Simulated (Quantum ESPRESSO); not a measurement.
# Angle-resolved view of trilayer P, part 2 of 5

Aim: the bands that angle-resolved photoemission would see on trilayer P, and the vacuum level.

Quantum ESPRESSO 7.5; DFT, PBEsol, plane waves, ultrasoft GBRV pseudopotentials, scalar-relativistic.

So far: The structure; Relaxation.

**3. Self-consistent run**

The self-consistent run comes first.

File scf.in:

```
&control
  calculation = 'scf'
  prefix = 'pes'
  outdir = './tmp'
  pseudo_dir = './pp'
  tprnfor = .true.
/
&system
  ibrav = 0
  nat = 12
  ntyp = 1
  ecutwfc = 40.0
  ecutrho = 200.0
  occupations = 'smearing'
  nbnd = 43
  smearing = 'fd'
  degauss = 0.00147
/
&electrons
  conv_thr = 7.2e-08
  mixing_beta = 0.3
  electron_maxstep = 120
  mixing_mode = 'local-TF'
/
ATOMIC_SPECIES
P 30.9738 p_pbesol_v1.5.uspp.F.UPF
CELL_PARAMETERS angstrom
 4.379300180 0.000000000 0.000000000
 0.000000000 3.316400230 0.000000000
 0.000000000 0.000000000 27.614767740
ATOMIC_POSITIONS crystal
P 0.419008630 0.000000000 0.717199360
P 0.080991370 0.500000000 0.717199360
P 0.920115640 0.500000000 0.640220850
P 0.579884360 0.000000000 0.640220850
P 0.420475570 0.500000000 0.538575750
P 0.079524430 0.000000000 0.538575750
P 0.920475570 0.000000000 0.461424250
P 0.579524430 0.500000000 0.461424250
P 0.420115640 0.000000000 0.359779150
P 0.079884360 0.500000000 0.359779150
P 0.919008630 0.500000000 0.282800640
P 0.580991370 0.000000000 0.282800640
K_POINTS automatic
6 8 1 0 0 0
```

Started as:

```bash
> OMP_NUM_THREADS=1 mpirun -n 4 pw.x -nk 4 -in scf.in > scf.out
```

What it wrote:

```text
[banner, memory and clock lines left out]
Program PWSCF v.7.5 starts

          URL

     Message from routine setup:
     using ibrav=0 with symmetry is DISCOURAGED, use correct ibrav instead

     G-vector sticks info

     bravais-lattice index     =            0
     lattice parameter (alat)  =       8.2757  a.u.
     unit-cell volume          =    2706.5101 (a.u.)^3
     number of atoms/cell      =           12
     number of atomic types    =            1
     number of electrons       =        60.00
     number of Kohn-Sham states=           43
     kinetic-energy cutoff     =      40.0000  Ry
     charge density cutoff     =     200.0000  Ry
     scf convergence threshold =      7.2E-08
     mixing beta               =       0.3000
     number of iterations used =            8  local-TF  mixing
     Exchange-correlation= SLA  PW   PSX  PSC
                           (   1   4  10   8   0   0   0)

     celldm(1)=   8.275678  celldm(2)=   0.000000  celldm(3)=   0.000000
     celldm(4)=   0.000000  celldm(5)=   0.000000  celldm(6)=   0.000000

     crystal axes: (cart. coord. in units of alat)
               a(1) = (   1.000000   0.000000   0.000000 )
               a(2) = (   0.000000   0.757290   0.000000 )
               a(3) = (   0.000000   0.000000   6.305749 )

     reciprocal axes: (cart. coord. in units 2 pi/alat)
               b(1) = (  1.000000  0.000000  0.000000 )
               b(2) = (  0.000000  1.320498  0.000000 )
               b(3) = (  0.000000  0.000000  0.158585 )

     PseudoPot. # 1 for P  read from file:
     ./pp/p_pbesol_v1.5.uspp.F.UPF
     Pseudo is Ultrasoft + core correction, Zval =  5.0
     Generated by new atomic code, or converted to UPF format
     Using radial grid of  903 points,  6 beta functions with:
                l(1) =   0
                l(2) =   0
                l(3) =   1
                l(4) =   1
                l(5) =   2
                l(6) =   2
     Q(r) pseudized with  8 coefficients,  rinner =    1.300   1.300   1.300
                                                       1.300   1.300

     atomic species   valence    mass     pseudopotential
     P                 5.00    30.97380     P ( 1.00)

      8 Sym. Ops., with inversion, found ( 4 have fractional translation)

   Cartesian axes

     site n.     atom                  positions (alat units)
         1        P      tau(   1) = (   0.4190086   0.0000000   4.5224791  )
         2        P      tau(   2) = (   0.0809914   0.3786450   4.5224791  )
         3        P      tau(   3) = (   0.9201156   0.3786450   4.0370720  )
         4        P      tau(   4) = (   0.5798844   0.0000000   4.0370720  )
         5        P      tau(   5) = (   0.4204756   0.3786450   3.3961235  )
         6        P      tau(   6) = (   0.0795244   0.0000000   3.3961235  )
         7        P      tau(   7) = (   0.9204756   0.0000000   2.9096255  )
         8        P      tau(   8) = (   0.5795244   0.3786450   2.9096255  )
         9        P      tau(   9) = (   0.4201156   0.0000000   2.2686770  )
        10        P      tau(  10) = (   0.0798844   0.3786450   2.2686770  )
        11        P      tau(  11) = (   0.9190086   0.3786450   1.7832699  )
        12        P      tau(  12) = (   0.5809914   0.0000000   1.7832699  )

     number of k points=    20  Fermi-Dirac smearing, width (Ry)=  0.0015
                       cart. coord. in units 2pi/alat
        k(    1) = (   0.0000000   0.0000000   0.0000000), wk =   0.0416667
        k(    2) = (   0.0000000   0.1650623   0.0000000), wk =   0.0833333
        k(    3) = (   0.0000000   0.3301245   0.0000000), wk =   0.0833333
        k(    4) = (   0.0000000   0.4951868   0.0000000), wk =   0.0833333
        k(    5) = (   0.0000000  -0.6602490   0.0000000), wk =   0.0416667
        k(    6) = (   0.1666667   0.0000000   0.0000000), wk =   0.0833333
        k(    7) = (   0.1666667   0.1650623   0.0000000), wk =   0.1666667
        k(    8) = (   0.1666667   0.3301245   0.0000000), wk =   0.1666667
        k(    9) = (   0.1666667   0.4951868   0.0000000), wk =   0.1666667
        k(   10) = (   0.1666667  -0.6602490   0.0000000), wk =   0.0833333
        k(   11) = (   0.3333333   0.0000000   0.0000000), wk =   0.0833333
        k(   12) = (   0.3333333   0.1650623   0.0000000), wk =   0.1666667
        k(   13) = (   0.3333333   0.3301245   0.0000000), wk =   0.1666667
        k(   14) = (   0.3333333   0.4951868   0.0000000), wk =   0.1666667
        k(   15) = (   0.3333333  -0.6602490   0.0000000), wk =   0.0833333
        k(   16) = (  -0.5000000   0.0000000   0.0000000), wk =   0.0416667
        k(   17) = (  -0.5000000   0.1650623   0.0000000), wk =   0.0833333
        k(   18) = (  -0.5000000   0.3301245   0.0000000), wk =   0.0833333
        k(   19) = (  -0.5000000   0.4951868   0.0000000), wk =   0.0833333
        k(   20) = (  -0.5000000  -0.6602490   0.0000000), wk =   0.0416667

     Dense  grid:   129311 G-vectors     FFT dimensions: (  40,  30, 240)

     Smooth grid:    92559 G-vectors     FFT dimensions: (  36,  30, 216)

     Initial potential from superposition of free atoms

     starting charge      59.9981, renormalised to      60.0000

     negative rho (up, down):  1.519E-04 0.000E+00
     Starting wfcs are   48 randomized atomic wfcs

     per-process dynamical memory:   142.4 Mb

     Self-consistent Calculation

     iteration #  1     ecut=    40.00 Ry     beta= 0.30
     Davidson diagonalization with overlap
     ethr =  1.00E-02,  avg # of iterations =  3.3

     Threshold (ethr) on eigenvalues was too large:
     Diagonalizing with lowered threshold

     Davidson diagonalization with overlap
     ethr =  2.61E-04,  avg # of iterations =  4.5

     negative rho (up, down):  9.747E-06 0.000E+00

     total energy              =    -185.74348405 Ry
     estimated scf accuracy    <       0.16087793 Ry

     iteration #  2     ecut=    40.00 Ry     beta= 0.30
     Davidson diagonalization with overlap
     ethr =  2.68E-04,  avg # of iterations =  1.1

     total energy              =    -185.71494648 Ry
     estimated scf accuracy    <       0.09938806 Ry

     iteration #  3     ecut=    40.00 Ry     beta= 0.30
     Davidson diagonalization with overlap
     ethr =  1.66E-04,  avg # of iterations =  1.1

     total energy              =    -185.71957050 Ry
     estimated scf accuracy    <       0.00341724 Ry

     iteration #  4     ecut=    40.00 Ry     beta= 0.30
     Davidson diagonalization with overlap
     c_bands:  1 eigenvalues not converged
     ethr =  5.70E-06,  avg # of iterations =  8.9

[...]
iteration #  8     ecut=    40.00 Ry     beta= 0.30
     Davidson diagonalization with overlap
     ethr =  3.41E-07,  avg # of iterations =  5.0

     negative rho (up, down):  1.156E-04 0.000E+00

     total energy              =    -185.72024302 Ry
     estimated scf accuracy    <       0.00012471 Ry

     iteration #  9     ecut=    40.00 Ry     beta= 0.30
     Davidson diagonalization with overlap
     ethr =  2.08E-07,  avg # of iterations =  2.2

     negative rho (up, down):  7.662E-04 0.000E+00

     total energy              =    -185.72028670 Ry
     estimated scf accuracy    <       0.00002149 Ry

     iteration # 10     ecut=    40.00 Ry     beta= 0.30
     Davidson diagonalization with overlap
     ethr =  3.58E-08,  avg # of iterations =  4.8

     negative rho (up, down):  1.509E-04 0.000E+00

     total energy              =    -185.72030559 Ry
     estimated scf accuracy    <       0.00000695 Ry

     iteration # 11     ecut=    40.00 Ry     beta= 0.30
     Davidson diagonalization with overlap
     ethr =  1.16E-08,  avg # of iterations =  3.5

     negative rho (up, down):  2.399E-04 0.000E+00

     total energy              =    -185.72030858 Ry
     estimated scf accuracy    <       0.00000084 Ry

     iteration # 12     ecut=    40.00 Ry     beta= 0.30
     Davidson diagonalization with overlap
     ethr =  1.41E-09,  avg # of iterations =  5.1

     negative rho (up, down):  3.040E-04 0.000E+00

     total energy              =    -185.72030939 Ry
     estimated scf accuracy    <       0.00000045 Ry

     iteration # 13     ecut=    40.00 Ry     beta= 0.30
     Davidson diagonalization with overlap
     ethr =  7.45E-10,  avg # of iterations =  2.2

     negative rho (up, down):  3.738E-04 0.000E+00

     total energy              =    -185.72030936 Ry
     estimated scf accuracy    <       0.00000016 Ry

     iteration # 14     ecut=    40.00 Ry     beta= 0.30
     Davidson diagonalization with overlap
     ethr =  2.75E-10,  avg # of iterations =  3.5

     negative rho (up, down):  3.872E-04 0.000E+00

     End of self-consistent calculation

          k = 0.0000 0.0000 0.0000 ( 11629 PWs)   bands (ev):

   -13.5611 -13.3983 -13.2527 -11.0735 -10.7010 -10.3866  -7.2599  -7.1429
    -7.0733  -4.7436  -4.2954  -3.7463  -3.2291  -3.1938  -2.7127  -2.6828
    -2.5196  -2.2467  -1.9022  -1.7777  -1.6560  -0.4784  -0.2539  -0.2118
     0.0007   0.1805   0.4515   0.9491   1.8372   2.5907   2.6408   2.8921
     3.1220   3.2442   3.2683   3.4149   4.2157   4.4689   4.5862   5.0724
     5.2383   5.3548   6.1821

          k = 0.0000 0.1651 0.0000 ( 11581 PWs)   bands (ev):

   -13.3748 -13.2129 -13.0685 -10.8802 -10.5088 -10.1953  -7.3745  -7.2842
    -7.2424  -4.5822  -4.1363  -3.6017  -3.3493  -3.0832  -3.0271  -2.8803
    -2.6546  -2.5298  -2.4936  -2.4550  -2.3680  -0.8530  -0.8470  -0.6915
    -0.3826  -0.1424   0.5563   1.0963   1.8237   2.3568   2.7587   3.2954
     3.3501   4.1118   4.3416   4.3776   4.4965   4.5237   4.7582   5.4562
     5.6021   5.6617   6.4806

          k = 0.0000 0.3301 0.0000 ( 11579 PWs)   bands (ev):

   -12.8207 -12.6621 -12.5219 -10.3026  -9.9351  -9.6243  -7.9936  -7.9401
    -7.9309  -4.5692  -4.3673  -4.1971  -4.1213  -3.6876  -3.4666  -3.4165
    -3.3851  -3.2090  -2.5444  -2.0977  -1.9436  -1.5838  -1.1733  -0.7041
    -0.2378   0.0427   0.6602   1.0114   1.3193   1.4070   2.5000   2.6982
     3.1560   3.2781   4.0639   4.1388   4.5818   4.8742   5.0010   5.0684
     5.4046   5.8579   5.8588

          k = 0.0000 0.4952 0.0000 ( 11542 PWs)   bands (ev):

   -11.9169 -11.7649 -11.6331  -9.3490  -9.2992  -9.1882  -9.1092  -8.9889
[...]
4.7049   4.7578   4.9403

          k = 0.0000-0.6602 0.0000 ( 11536 PWs)   bands (ev):

[...]
3.7069   3.7069   5.4622

          k = 0.1667 0.0000 0.0000 ( 11603 PWs)   bands (ev):

[...]
4.9927   5.0293   6.7472

          k = 0.1667 0.1651 0.0000 ( 11614 PWs)   bands (ev):

[...]
5.5409   5.5851   5.7836

          k = 0.1667 0.3301 0.0000 ( 11558 PWs)   bands (ev):

[...]
5.7830   5.8312   6.4364

          k = 0.1667 0.4952 0.0000 ( 11542 PWs)   bands (ev):

[...]
4.7308   4.9228   5.9414

          k = 0.1667-0.6602 0.0000 ( 11532 PWs)   bands (ev):

[...]
4.8866   4.8868   5.4147

          k = 0.3333 0.0000 0.0000 ( 11556 PWs)   bands (ev):

[...]
4.9047   5.5111   5.5952

          k = 0.3333 0.1651 0.0000 ( 11558 PWs)   bands (ev):

[...]
5.1765   5.4301   5.5838

          k = 0.3333 0.3301 0.0000 ( 11538 PWs)   bands (ev):

[...]
6.2224   6.6634   6.7170

          k = 0.3333 0.4952 0.0000 ( 11549 PWs)   bands (ev):

[...]
5.6331   5.8187   6.0634

          k = 0.3333-0.6602 0.0000 ( 11558 PWs)   bands (ev):

[...]
5.4498   5.4498   6.4854

          k =-0.5000 0.0000 0.0000 ( 11528 PWs)   bands (ev):

[...]
5.1531   5.1532   5.3313

          k =-0.5000 0.1651 0.0000 ( 11568 PWs)   bands (ev):

[...]
5.5348   5.5349   5.8921

          k =-0.5000 0.3301 0.0000 ( 11526 PWs)   bands (ev):

[...]
6.4127   6.4127   7.0268

          k =-0.5000 0.4952 0.0000 ( 11572 PWs)   bands (ev):

[...]
-3.6976  -3.6976  -2.5145  -2.5145  -2.0255  -2.0255  -1.5885  -1.5885
    -0.4935  -0.4935   0.2629   0.2629   0.7689   0.7689   4.0783   4.0783
     4.5475   4.5475   5.3796   5.3796   5.5870   5.5870   5.6034   5.6034
     5.7185   5.7185   7.0926

          k =-0.5000-0.6602 0.0000 ( 11604 PWs)   bands (ev):

   -10.1314 -10.1314 -10.0955 -10.0955 -10.0949 -10.0949  -8.0744  -8.0744
    -8.0304  -8.0304  -8.0262  -8.0262  -3.7484  -3.7484  -3.7256  -3.7256
    -3.3234  -3.3234  -3.2146  -3.2146  -2.8167  -2.8167  -2.8090  -2.8090
     0.1785   0.1785   0.2251   0.2251   0.4867   0.4867   4.0828   4.0828
     4.3816   4.3816   4.5344   4.5344   6.1398   6.1399   6.2126   6.2126
     6.2140   6.2140   7.1245

     the Fermi energy is     2.4286 ev

!    total energy              =    -185.72030934 Ry
     estimated scf accuracy    <       0.00000003 Ry
     smearing contrib. (-TS)   =      -0.00014844 Ry
     internal energy E=F+TS    =    -185.72016090 Ry

     The total energy is F=E-TS. E is the sum of the following terms:
     one-electron contribution =   -1663.18978533 Ry
     hartree contribution      =     849.54368895 Ry
     xc contribution           =     -70.40472703 Ry
     ewald contribution        =     698.33066251 Ry

     convergence has been achieved in  14 iterations

     negative rho (up, down):  3.872E-04 0.000E+00

     Forces acting on atoms (cartesian axes, Ry/au):

     atom    1 type  1   force =     0.00040087    0.00000000    0.00297105
     atom    2 type  1   force =    -0.00040087   -0.00000000    0.00297105
     atom    3 type  1   force =     0.00075907    0.00000000    0.00164939
     atom    4 type  1   force =    -0.00075907    0.00000000    0.00164939
     atom    5 type  1   force =    -0.00009322   -0.00000000    0.00027664
     atom    6 type  1   force =     0.00009322    0.00000000    0.00027664
     atom    7 type  1   force =    -0.00009322    0.00000000   -0.00027664
     atom    8 type  1   force =     0.00009322   -0.00000000   -0.00027664
     atom    9 type  1   force =     0.00075907   -0.00000000   -0.00164939
     atom   10 type  1   force =    -0.00075907   -0.00000000   -0.00164939
     atom   11 type  1   force =     0.00040087    0.00000000   -0.00297105
     atom   12 type  1   force =    -0.00040087   -0.00000000   -0.00297105

     Total force =     0.007034     Total SCF correction =     0.000314

     XML data file, charge density, pseudopotentials, collected wavefunctions

                                        0.00s GPU  (     363 calls)
```

It took 40 s on 4 MPI ranks of AMD EPYC 9R45, shared host.

Numbers from this step:

```yaml
free_energy: -2526.8535 eV
fermi_energy: 2.429 eV
```

**4. Planar potential and vacuum level**

pp.x writes the bare plus Hartree potential and average.x takes its planar mean, whose flat part in the vacuum is the vacuum level.

File pp.in:

```
&inputpp
  prefix = 'pes'
  outdir = './tmp'
  filplot = 'v.dat'
  plot_num = 11
/
```

File average.in:

```
1
v.dat
1.0
400
3
3.779
```

Started as:

```bash
> OMP_NUM_THREADS=1 pp.x -in pp.in > pp.out
> OMP_NUM_THREADS=1 average.x < average.in > average.out
```

What it wrote:

```text
[banner, memory and clock lines left out]
Program POST-PROC v.7.5 starts

          URL

     ./tmp/pes.save/

     IMPORTANT: XC functional enforced from input :
     Exchange-correlation= PBESOL
                           (   1   4  10   8   0   0   0)
     Any further DFT definition will be discarded
     Please, verify this is what you really want

     G-vector sticks info

     negative rho (up, down):  3.872E-04 0.000E+00

     Calling punch_plot, plot_num =  11
     Writing data to file  v.dat
     Message from routine chdens:
     namelist plot not found or invalid, exiting
```

The job ended after 3 s (1 MPI rank).

This step gave:

```
work function, upper face : 4.436 eV
work function, lower face : 4.436 eV
```

The planar mean, electrostatic potential oscillates, so the rows of the table below give means over windows of 2.45 Å about each position, cut where the curve ends. Its maxima inside the range that stand out by 2 % of the span (Å: eV): 8.9: -0.897, 11.3: 2.60, 13.8: -0.879, 16.3: 2.60, 18.7: -0.897. Its minima: 7.8: -18.2, 9.9: -18.3, 12.8: -18.3, 14.8: -18.3, 17.7: -18.3, 19.8: -18.2.

From the Fermi level. The planar mean, electrostatic potential by z; means over each step:

z (Å), planar mean, electrostatic potential (eV) and a bar from the least value:
```
     1.23        4.4 ##############################
     3.68        4.4 ##############################
     6.12        2.4 ##########################
     8.58       -9.4 
    11.03       -4.3 ###########
    13.47       -9.3 
    15.93       -4.5 ###########
    18.38       -9.2 
    20.83       -3.0 ##############
    23.28        4.4 ##############################
    25.73        4.4 ##############################
```

[end of part 2 of 5]

[Logs are printed without paths, hosts, clocks, repeated set-up lines and the standing remarks that a program may print on its own settings, such as how far it seeks lower states.]

[Hosts, paths, dates, database ids (printed as entryN), source tags and the programs' standing remarks are cut or masked in the printed files.]

[Maps of the electrostatic potential energy from the unnamed code leave out the sawtooth potential of an applied field or a dipole correction, so their vacuum need not be flat; work functions include it.]
